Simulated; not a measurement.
# Si_O in ZrO2 (P2_1/c), charge 0, part 2 of 2

Aim: the structure, spin and electronic states of Si_O in ZrO2 (P2_1/c) with charge 0. The model is a cell of 96 host atoms with 1 O taken out and 1 Si put in.

Plane-wave PAW DFT, r2SCAN and PBEsol; relaxation and single points of a defect supercell.

So far. Step 2 (Geometry, r2SCAN): Among the atoms that came to bonding distance: O90–Si24 1.74 Å (from 2.85).

## 3. Single point

Level of this step: plane-wave PAW DFT, r2SCAN; single point of a neutral defect supercell on the structure relaxed with r2SCAN; PAW set soft_1.

Defect states can disperse in a cell of this size, so the energy is taken again at a 2×2×2 shifted mesh, on the relaxed structure. This run also reports how far each state near the gap is spread.

The sampling is now a 2×2×2 shifted mesh.

q0.point/input.yaml

```yaml
crystal:
  checkpoint: "../q0.relax.run"
  host: checkpoint
basis:
  ecutwfc: 500
  xc_grid: 2
hamiltonian:
  xc: r2scan
  pseudopotentials: { kind: paw, paw: { folder: soft_1 } }
kpoints:
  mp_grid: { grid: [2, 2, 2], shift: [0.5, 0.5, 0.5] }
scf:
  occupations: { method: fermi_dirac, width: 0.01 }
  max_iter: 60
output:
  forces: true
  eigenvalues: true
  charged_corrections:
    epsilon: [[5.41, 0.0, 0.17], [0.0, 5.46, 0.0], [0.17, 0.0, 5.06]]
    static_epsilon: [[24.57, 0.0, 1.56], [0.0, 22.75, 0.0], [1.56, 0.0, 17.9]]
    defect_position: [0.465398, 0.416844, 0.577988]
  eigenstates: { localisation: true }
  populations: true
  band_densities: [{ bands: [v1, v1] }, { bands: [c1, c1] }]
  write_density: true
  write_potential: true
  volumetric_format: npy
checkpoint:
  read: "../q0.relax.run"
  write: "../q0.point.run"
  compress: false
  write_wavefunctions: false
  write_every: 100000
```

Started as:

```bash
$ dft run input.yaml --threads 4 --pin off --max-ram 15073MiB --backend cpu --events-out ev --progress --plain --runs-dir out
```

Numbers of over 12 decimals in the logs are rounded to 6 here.

The log of the run:

```text
[...]
crystal.checkpoint: the structure is that of <dir>, a `relax` run, at its step 18: its result, under r2scan at a charge of 0 e; 96 atoms read, 0 with a starting moment; crystal.structure_sha256 for this input is
[...]
Crystal: 96 atoms, lattice volume = 1132.759 Å³
Basis set: ecut = 500 eV, 28759 PW (Γ), exchange–correlation on 160×160×160 points (8 copies of the dense FFT grid, shifted against one another)
Bands: 479, of which v1, the nominal top of the filled ones, is band 383 counted from 1 (382 counted from 0)
Symmetry: 1 space group operations
[...]
k-points: 4 of 8 (time reversal used)
[...]
SCF iter   5: F=-170887.524816 eV  HF=-170887.524816 eV  |F-HF|=8.73e-9  |Δ(HF+E_count)|=   4.05e-8  Δρ=1.33e-6  dr2=1.98e-8  dr2_τ=2.37e-9  ethr=1.31e-11  ⟨swp⟩=10.2  Hψ=11827  notcnv=0
SCF 1 converged in 5 iterations: F = -170887.524816 eV  dr2 = 1.98e-8
[...]
SCF converged after 5 iterations
Free energy (F): -170887.524816 eV
[...]
Internal energy: -170887.524816 eV  (E = F + TS)
E sigma→0 (E₀):  -170887.524816 eV
Fermi energy:    13.635353 eV
[...]
--- Forces (eV/Å), atoms counted from 1 ---
  atom   1  Zr    -0.00070664    -0.00131310     0.00483724
  atom   2  Zr     0.00138243    -0.00865292     0.00357974
  [... 7 atoms left out ...]
  atom  10  O     -0.00149622     0.00780017    -0.01017486
  atom  11  O     -0.00714227     0.00759224     0.00200442
  [... 2 atoms left out ...]
  atom  14  Zr     0.00962220     0.01102366    -0.01136683
  [... 9 atoms left out ...]
  atom  24  Si    -0.01288047     0.00102795     0.00072016
  [... 41 atoms left out ...]
  atom  66  O      0.00198489    -0.00185514    -0.00187559
  [... 1 atom left out ...]
  atom  68  O     -0.00111848    -0.00628729     0.00809587
  [... 8 atoms left out ...]
  atom  77  O     -0.00844682    -0.00552673    -0.00439140
  [... 10 atoms left out ...]
  atom  88  Zr     0.01225047    -0.00464317    -0.00401387
  [... 1 atom left out ...]
  atom  90  O     -0.00433650     0.00767580    -0.00555992
  [... 6 atoms left out ...]
  max |Σ_I F_I| component: 1.82e-3 eV/Å
--- Band table (eV) ---
[...]
[... further k-points left out ...]
--- Löwdin populations: 96 sites ---
  site symbol       q [e]
     0     Zr     10.5898
     1     Zr     10.4442
  [... 7 atoms left out ...]
     9      O      6.7397
    10      O      6.7076
  [... 2 atoms left out ...]
    13     Zr     10.6472
  [... 9 atoms left out ...]
    23     Si      4.0480
  [... 41 atoms left out ...]
    65      O      6.7126
  [... 1 atom left out ...]
    67      O      6.7245
  [... 8 atoms left out ...]
    76      O      6.7088
  [... 10 atoms left out ...]
    87     Zr     10.6757
  [... 1 atom left out ...]
    89      O      6.7146
  [... 6 atoms left out ...]
  spilling = 0.004234 (of n_electrons = 766.000000)
--- Band densities, each state counted as filled ---
  window                                       electrons  max residual (eV)  cut levels
  bands: [v1, v1]                               2.000000             2.1e-9           0
  bands: [c1, c1]                               2.000000             1.3e-4           0
```

Elapsed: 4.1 min, on 4 threads of Arm Neoverse V2, shared host; peak memory 11 GiB.

In the SCF lines HF is the Harris–Foulkes energy and dr2 the Hartree energy of the density residual, in eV; the loop may stop once dr2 is under the threshold and the program's other checks hold. Hψ counts applications of the Hamiltonian.

Under r2SCAN at a 2×2×2 shifted mesh the largest force component on this structure is 0.02 eV/Å.

From eigenstates.tsv, first k-point; energies on the run's zero. The participation number counts the atoms that a state is spread over, of 96; bands count from 0.

```csv
spin,band,energy (eV),occupation,participation,largest share on,share
both,377,9.779,2.00,47.8,O65,0.04
both,378,9.840,2.00,34.5,O23,0.10
both,379,9.945,2.00,20.0,O78,0.08
both,380,10.017,2.00,20.9,O42,0.07
both,381,12.105,2.00,7.0,Si24,0.34
both,382,12.993,2.00,6.6,Si24,0.35
both,383,14.272,0.00,18.4,Zr88,0.14
both,384,14.429,0.00,56.6,Zr14,0.04
both,385,14.522,0.00,31.6,Zr14,0.12
both,386,14.591,0.00,49.2,Zr64,0.05
both,387,14.652,0.00,46.9,Zr38,0.06
```

Under r2SCAN at the first k-point of a 2×2×2 shifted mesh, the highest filled state is spread over 7 of 96 atoms, and the lowest empty one, 1.28 eV above it, is spread over 18 of 96 atoms.

Valence electrons by atom (Löwdin), nearest atoms first, with the excess over far atoms of the same element, which can also hold differences between inequivalent host sites (the log counts sites from 0):

```csv
atom,distance from the centre (Å),electrons,excess
Si24,1.25,4.048,-
Zr14,2.15,10.647,0.196
Zr1,2.19,10.590,0.139
Zr88,2.31,10.676,0.225
O10,2.57,6.740,0.018
O77,2.58,6.709,-0.013
O90,2.64,6.715,-0.007
O66,2.74,6.713,-0.009
```

Smooth density of the highest filled band in the bc plane at fractional x = 0.465, through the centre, with atoms of O and Si within 0.45 Å of it.

Values in Å⁻³, 13 rows by 16 columns, each cell a mean:
```
0.00 0.00 0.00 0.00 0.01 0.00 0.00 0.00 0.00 0.00 0.00 0.00 0.00 0.00 0.00 0.00
0.00 0.00 0.00 0.01 0.04 0.05 0.00 0.00 0.00 0.00 0.00 0.00 0.00 0.00 0.00 0.00
0.00 0.00 0.00 0.00 0.02 0.03 0.01 0.04 0.03 0.00 0.00 0.00 0.00 0.00 0.00 0.00
0.00 0.00 0.00 0.00 0.00 0.02 0.06 0.12 0.06 0.00 0.00 0.00 0.00 0.00 0.00 0.00
0.00 0.00 0.00 0.00 0.01 0.02 0.03 0.04 0.02 0.01 0.01 0.02 0.01 0.00 0.00 0.00
0.00 0.00 0.00 0.00 0.00 0.00 0.00 0.02 0.03 0.01 0.00 0.01 0.00 0.00 0.00 0.00
0.00 0.00 0.00 0.00 0.00 0.00 0.00 0.01 0.01 0.00 0.00 0.00 0.00 0.00 0.00 0.00
0.00 0.00 0.00 0.00 0.00 0.00 0.00 0.00 0.00 0.00 0.00 0.00 0.00 0.00 0.00 0.00
0.00 0.00 0.00 0.00 0.00 0.00 0.00 0.00 0.00 0.00 0.00 0.00 0.00 0.00 0.00 0.00
0.00 0.00 0.00 0.00 0.00 0.00 0.00 0.00 0.00 0.00 0.00 0.00 0.00 0.00 0.00 0.00
0.00 0.00 0.00 0.00 0.00 0.00 0.00 0.00 0.00 0.00 0.00 0.00 0.00 0.00 0.00 0.00
0.00 0.00 0.00 0.00 0.00 0.00 0.00 0.00 0.00 0.00 0.00 0.00 0.00 0.00 0.00 0.00
0.00 0.00 0.00 0.00 0.00 0.00 0.00 0.00 0.00 0.00 0.00 0.00 0.00 0.00 0.00 0.00
```
Columns run along b (10.5 Å), rows up along c (10.7 Å). Atoms in or near the plane, at fractional coordinates: O at (0.33, 0.33), O at (0.42, 0.08), O at (0.30, 0.86), Si at (0.50, 0.66), O at (0.83, 0.33), O at (0.92, 0.08), O at (0.83, 0.82), O at (0.92, 0.58).

Smooth density of the lowest empty band in the bc plane at fractional x = 0.465, through the centre, with atoms of O and Si within 0.45 Å of it.

Ten steps, logarithmic in the rise over the least value, from '_' (0.000 Å⁻³) to '@' (0.082 Å⁻³), each cell a mean:
```
____________________________......______________....::::::
..__________________________......______________..::--==--
______________....--::....::::..______________......::::..
::..__________..::----..::======::..______....--::..__..::
....____________________..==++++--..________..::::..__..::
________________..--==--..::++++==..______....::..______..
__________::::..==######++::==++--..--..::==++==--..______
________..----::##@@@@@@%%++====::==**----**##**==..______
......____::::==%%@@@@@@%%++++**==--**----++****==..______
......________--##%%@@%%##--**##**--..__..--====::..::::..
......________--++**####++::++##**==..____........__::::::
....__________::--++++++==..==++++--..__________________..
________________..--====--::::----::______________________
____________________..------::..______________________....
______________..--==::..::----::..______________..____....
______________..==**--____......______________..::..______
__________________----..______________________::--..______
______________....::::________________________....________
______________..::::..____________________________________
______________......________________....____....__________
________________..__________________________....____......
________________________....________________________::::__
__________________________________________________..--::__
__________________________________________________________
```
Columns run along b (10.5 Å), rows up along c (10.7 Å). Atoms in or near the plane, at fractional coordinates: O at (0.33, 0.33), O at (0.42, 0.08), O at (0.30, 0.86), Si at (0.50, 0.66), O at (0.83, 0.33), O at (0.92, 0.08), O at (0.83, 0.82), O at (0.92, 0.58).

Electrostatic potential energy in the bc plane at fractional x = 0.465, through the centre, with atoms of O and Si within 0.45 Å of it. With pseudopotentials it is smooth inside the atoms' cores, unlike the true potential.

Ten even steps from '_' (-24 eV) to '@' (17 eV), each cell a mean:
```
##%%@@@@@@@@@@@@@@@@@@@@%%####%%%%@@@@@@@@@@@@@@@@@@%%####
**##%%@@@@@@@@@@####%%%%##****######@@@@@@@@@@@@@@@@%%**++
**##%%@@@@@@@@++____==%%##****######@@@@@@@@@@**++##%%##**
%%%%@@@@@@@@@@--____--%%%%####%%%%@@@@@@@@@@**____..##%%##
@@@@@@@@@@@@@@%%==++%%@@@@@@%%@@@@@@@@@@@@@@**____::%%@@@@
@@@@@@@@@@@@%%%%%%%%@@@@@@%%%%%%%%@@@@@@@@@@%%**++##@@@@@@
@@@@@@@@@@%%%%####%%%%@@%%==::::++%%%%%%%%%%%%%%%%@@@@@@@@
@@@@@@@@%%**##****##%%%%++..::....**----**######%%@@@@@@@@
@@@@@@@@%%##########%%%%++..::..::**----**######%%##==++%%
@@@@@@@@@@@@%%%%%%%%@@@@%%++----**%%%%%%%%%%%%%%%%::____--
@@@@@@@@@@@@@@@@@@@@@@@@@@%%%%%%%%@@@@@@@@@@@@@@@@--____==
%%@@@@@@@@@@@@@@@@@@@@@@@@@@%%%%@@@@@@@@@@@@@@@@@@%%****%%
##%%%%@@@@@@@@@@@@@@@@@@%%####%%%%@@@@@@@@@@@@@@@@@@%%%%##
**####%%@@@@@@@@@@@@@@%%##******##%%@@@@@@@@@@@@@@@@%%**++
**####%%@@@@@@@@##--==####****####%%@@@@@@@@@@++==**%%##**
##%%@@@@@@@@@@%%::____--%%####%%%%@@@@@@@@@@**____..##%%##
@@@@@@@@@@@@@@%%--____++@@@@%%@@@@@@@@@@@@@@**____::%%@@@@
@@@@@@@@@@@@@@%%%%####@@@@@@@@@@@@@@@@@@@@%%%%##**%%@@@@@@
@@@@@@@@@@%%%%####%%%%@@@@@@@@@@@@@@@@@@%%%%####%%@@@@@@@@
@@@@@@@@%%####****##%%@@@@@@@@@@@@@@@@####******%%@@@@@@@@
@@@@@@@@%%####****##%%++--++@@@@@@@@@@######****%%##==++%%
@@@@@@@@@@@@%%%%##%%**______**@@@@@@@@@@%%%%##%%%%::____==
@@@@@@@@@@@@@@@@@@@@%%::__::##@@@@@@@@@@@@@@@@@@%%--____==
%%@@@@@@@@@@@@@@@@@@@@%%####%%@@@@@@@@@@@@@@@@@@@@%%****%%
```
Columns run along b (10.5 Å; values clipped at the 3rd and 97th percentile), rows up along c (10.7 Å). Atoms in or near the plane, at fractional coordinates: O at (0.33, 0.33), O at (0.42, 0.08), O at (0.30, 0.86), Si at (0.50, 0.66), O at (0.83, 0.33), O at (0.92, 0.08), O at (0.83, 0.82), O at (0.92, 0.58).

## 4. Single point, PBEsol

PBEsol on the same structure is run to see how far the result rests on the functional, though not on the errors that semilocal functionals share; the sampling changes too, to one point at (¼, ¼, ¼), so differences hold both changes.

The sampling is now one point at (¼, ¼, ¼).

q0.pbesol/input.yaml

```yaml
crystal:
  checkpoint: "../q0.relax.run"
  host: checkpoint
basis:
  ecutwfc: 420
  xc_grid: 2
hamiltonian:
  xc: pbesol
  pseudopotentials: { kind: paw, paw: { folder: soft_1 }, xc_functional: pbe }
kpoints:
  mp_grid: { grid: [1, 1, 1], shift: [0.25, 0.25, 0.25] }
scf:
  occupations: { method: fermi_dirac, width: 0.01 }
  max_iter: 60
output:
  forces: true
  eigenvalues: true
  charged_corrections:
    epsilon: [[5.41, 0.0, 0.17], [0.0, 5.46, 0.0], [0.17, 0.0, 5.06]]
    static_epsilon: [[24.57, 0.0, 1.56], [0.0, 22.75, 0.0], [1.56, 0.0, 17.9]]
    defect_position: [0.465398, 0.416844, 0.577988]
checkpoint:
  write: "../q0.pbesol.run"
  compress: false
  write_wavefunctions: false
  write_every: 100000
```

The log of the run:

```text
[...]
Crystal: 96 atoms, lattice volume = 1132.759 Å³
Basis set: ecut = 420 eV, 22157 PW (Γ), exchange–correlation on 144×144×144 points (8 copies of the dense FFT grid, shifted against one another)
Bands: 479, of which v1, the nominal top of the filled ones, is band 383 counted from 1 (382 counted from 0)
Symmetry: 1 space group operations
[...]
k-points: 1
[...]
SCF iter   1: F=—  HF=-168246.868315 eV  |F-HF|=—  |Δ(HF+E_count)|=         —  Δρ=5.27e-2  dr2=4.34e1  ethr=3.10e-3  ⟨swp⟩=6.0  Hψ=1723  notcnv=0  defer=82
[...]
SCF iter   4: F=—  HF=-168239.884896 eV  |F-HF|=—  |Δ(HF+E_count)|=   5.42e-2  Δρ=2.08e-3  dr2=4.29e-2  ethr=4.55e-5  ⟨swp⟩=3.0  Hψ=778  notcnv=0  defer=55
[...]
Internal energy: -168239.896474 eV  (E = F + TS)
E sigma→0 (E₀):  -168239.896474 eV
Fermi energy:    13.440048 eV
[...]
--- Forces (eV/Å), atoms counted from 1 ---
  atom   1  Zr    -0.06296037    -0.06461869    -0.11018218
  atom   2  Zr    -0.04966599     0.04840710     0.00113039
  [... 7 atoms left out ...]
  atom  10  O      0.07161947     0.05710217     0.00403871
  atom  11  O     -0.00869088     0.04032847    -0.03824977
  [... 2 atoms left out ...]
  atom  14  Zr    -0.04677474     0.00565473     0.02919305
  [... 9 atoms left out ...]
  atom  24  Si    -0.36297022    -0.09620117     0.09726229
  [... 41 atoms left out ...]
  atom  66  O      0.00296911    -0.03560182     0.04195310
  [... 1 atom left out ...]
  atom  68  O     -0.01702252     0.03106482    -0.01472023
  [... 8 atoms left out ...]
  atom  77  O     -0.06812433    -0.05103756     0.06462666
  [... 10 atoms left out ...]
  atom  88  Zr     0.19475612     0.07114062    -0.06952584
  [... 1 atom left out ...]
  atom  90  O      0.12855752     0.15342911     0.03316316
  [... 6 atoms left out ...]
  max |Σ_I F_I| component: 3.49e-5 eV/Å
--- Band table (eV) ---
[...]
[key lines of the parts left out:]
SCF converged after 10 iterations
Free energy (F): -168239.896474 eV
```

The job ended after 42 s (4 threads; peak memory 2.7 GiB).

Under PBEsol at one point at (¼, ¼, ¼) the largest force component on this structure is 0.36 eV/Å, so it isn't at rest in these settings. Filled and empty levels lie 1.03 eV apart, against 1.28 eV under r2SCAN at the same k-points.

From the caveats of place-levels on the r2SCAN run of this state at a 2×2×2 shifted mesh, each cut to its opening words:

- charge 0: its alignment with the host at atomic sites is doubtful: the mean over the far sites moves by +0.0620 eV from their farther parts to their nearer, more than [...]

## 5. Results

* charge: 0
* total moment: none, the run has no spin polarisation
* energy gained in the first finished relaxation of this state as set up: 9.86 eV, from the randomly displaced start
* largest displacement from the ideal sites (r2SCAN): 1.25 Å
* neighbours of Si24 (r2SCAN): O 1.74, Zr 2.50, Zr 2.57, O 2.61, O 2.66, Zr 2.80, Zr 2.80 Å
* move of Si24 off its site: 1.25 Å
* highest filled state at the first k-point: spread over 7 of 96 atoms
* lowest empty state at the first k-point: 1.28 eV above it, spread over 18 of 96 atoms

At charge 0 the cell relaxes by 9.86 eV from its start (a figure that depends in part on that start) in its first finished relaxation; after the last one (r2SCAN) atoms stand up to 1.25 Å from the ideal sites; at the first k-point the highest filled state is spread over 7 of 96 atoms and the lowest empty one lies 1.28 eV above it. place-levels (r2SCAN) holds charge 0 at 0 μB (lowest) and 2 μB (0.63 eV over the lowest), and puts (0/−1) at 4.05 eV (no change of the lowest state) above the valence top, with a gap of 4.16 eV. The energy fell by 9.858 eV from the randomly displaced start; against the sites as typed, Si24 ends farthest off, by 1.25 Å. Si24 ends 1.25 Å from where it was put, so the defect's name tells the start alone. What this leaves open: r2SCAN makes the gap too small and tends to spread out bound carriers.

[Logs are printed without paths, hosts, clocks, repeated set-up lines and the standing remarks that a program may print on its own settings, such as how far it seeks lower states.]

[Hosts, paths, dates, database ids (printed as entryN), source tags and the programs' standing remarks are cut or masked in the printed files.]

[A defect's name tells the site on which it was built; relaxed atoms can leave that site.]

[For some hosts the program warned that the k-mesh of the response run may be too coarse for force constants and the static dielectric constant; such warnings are not shown here.]
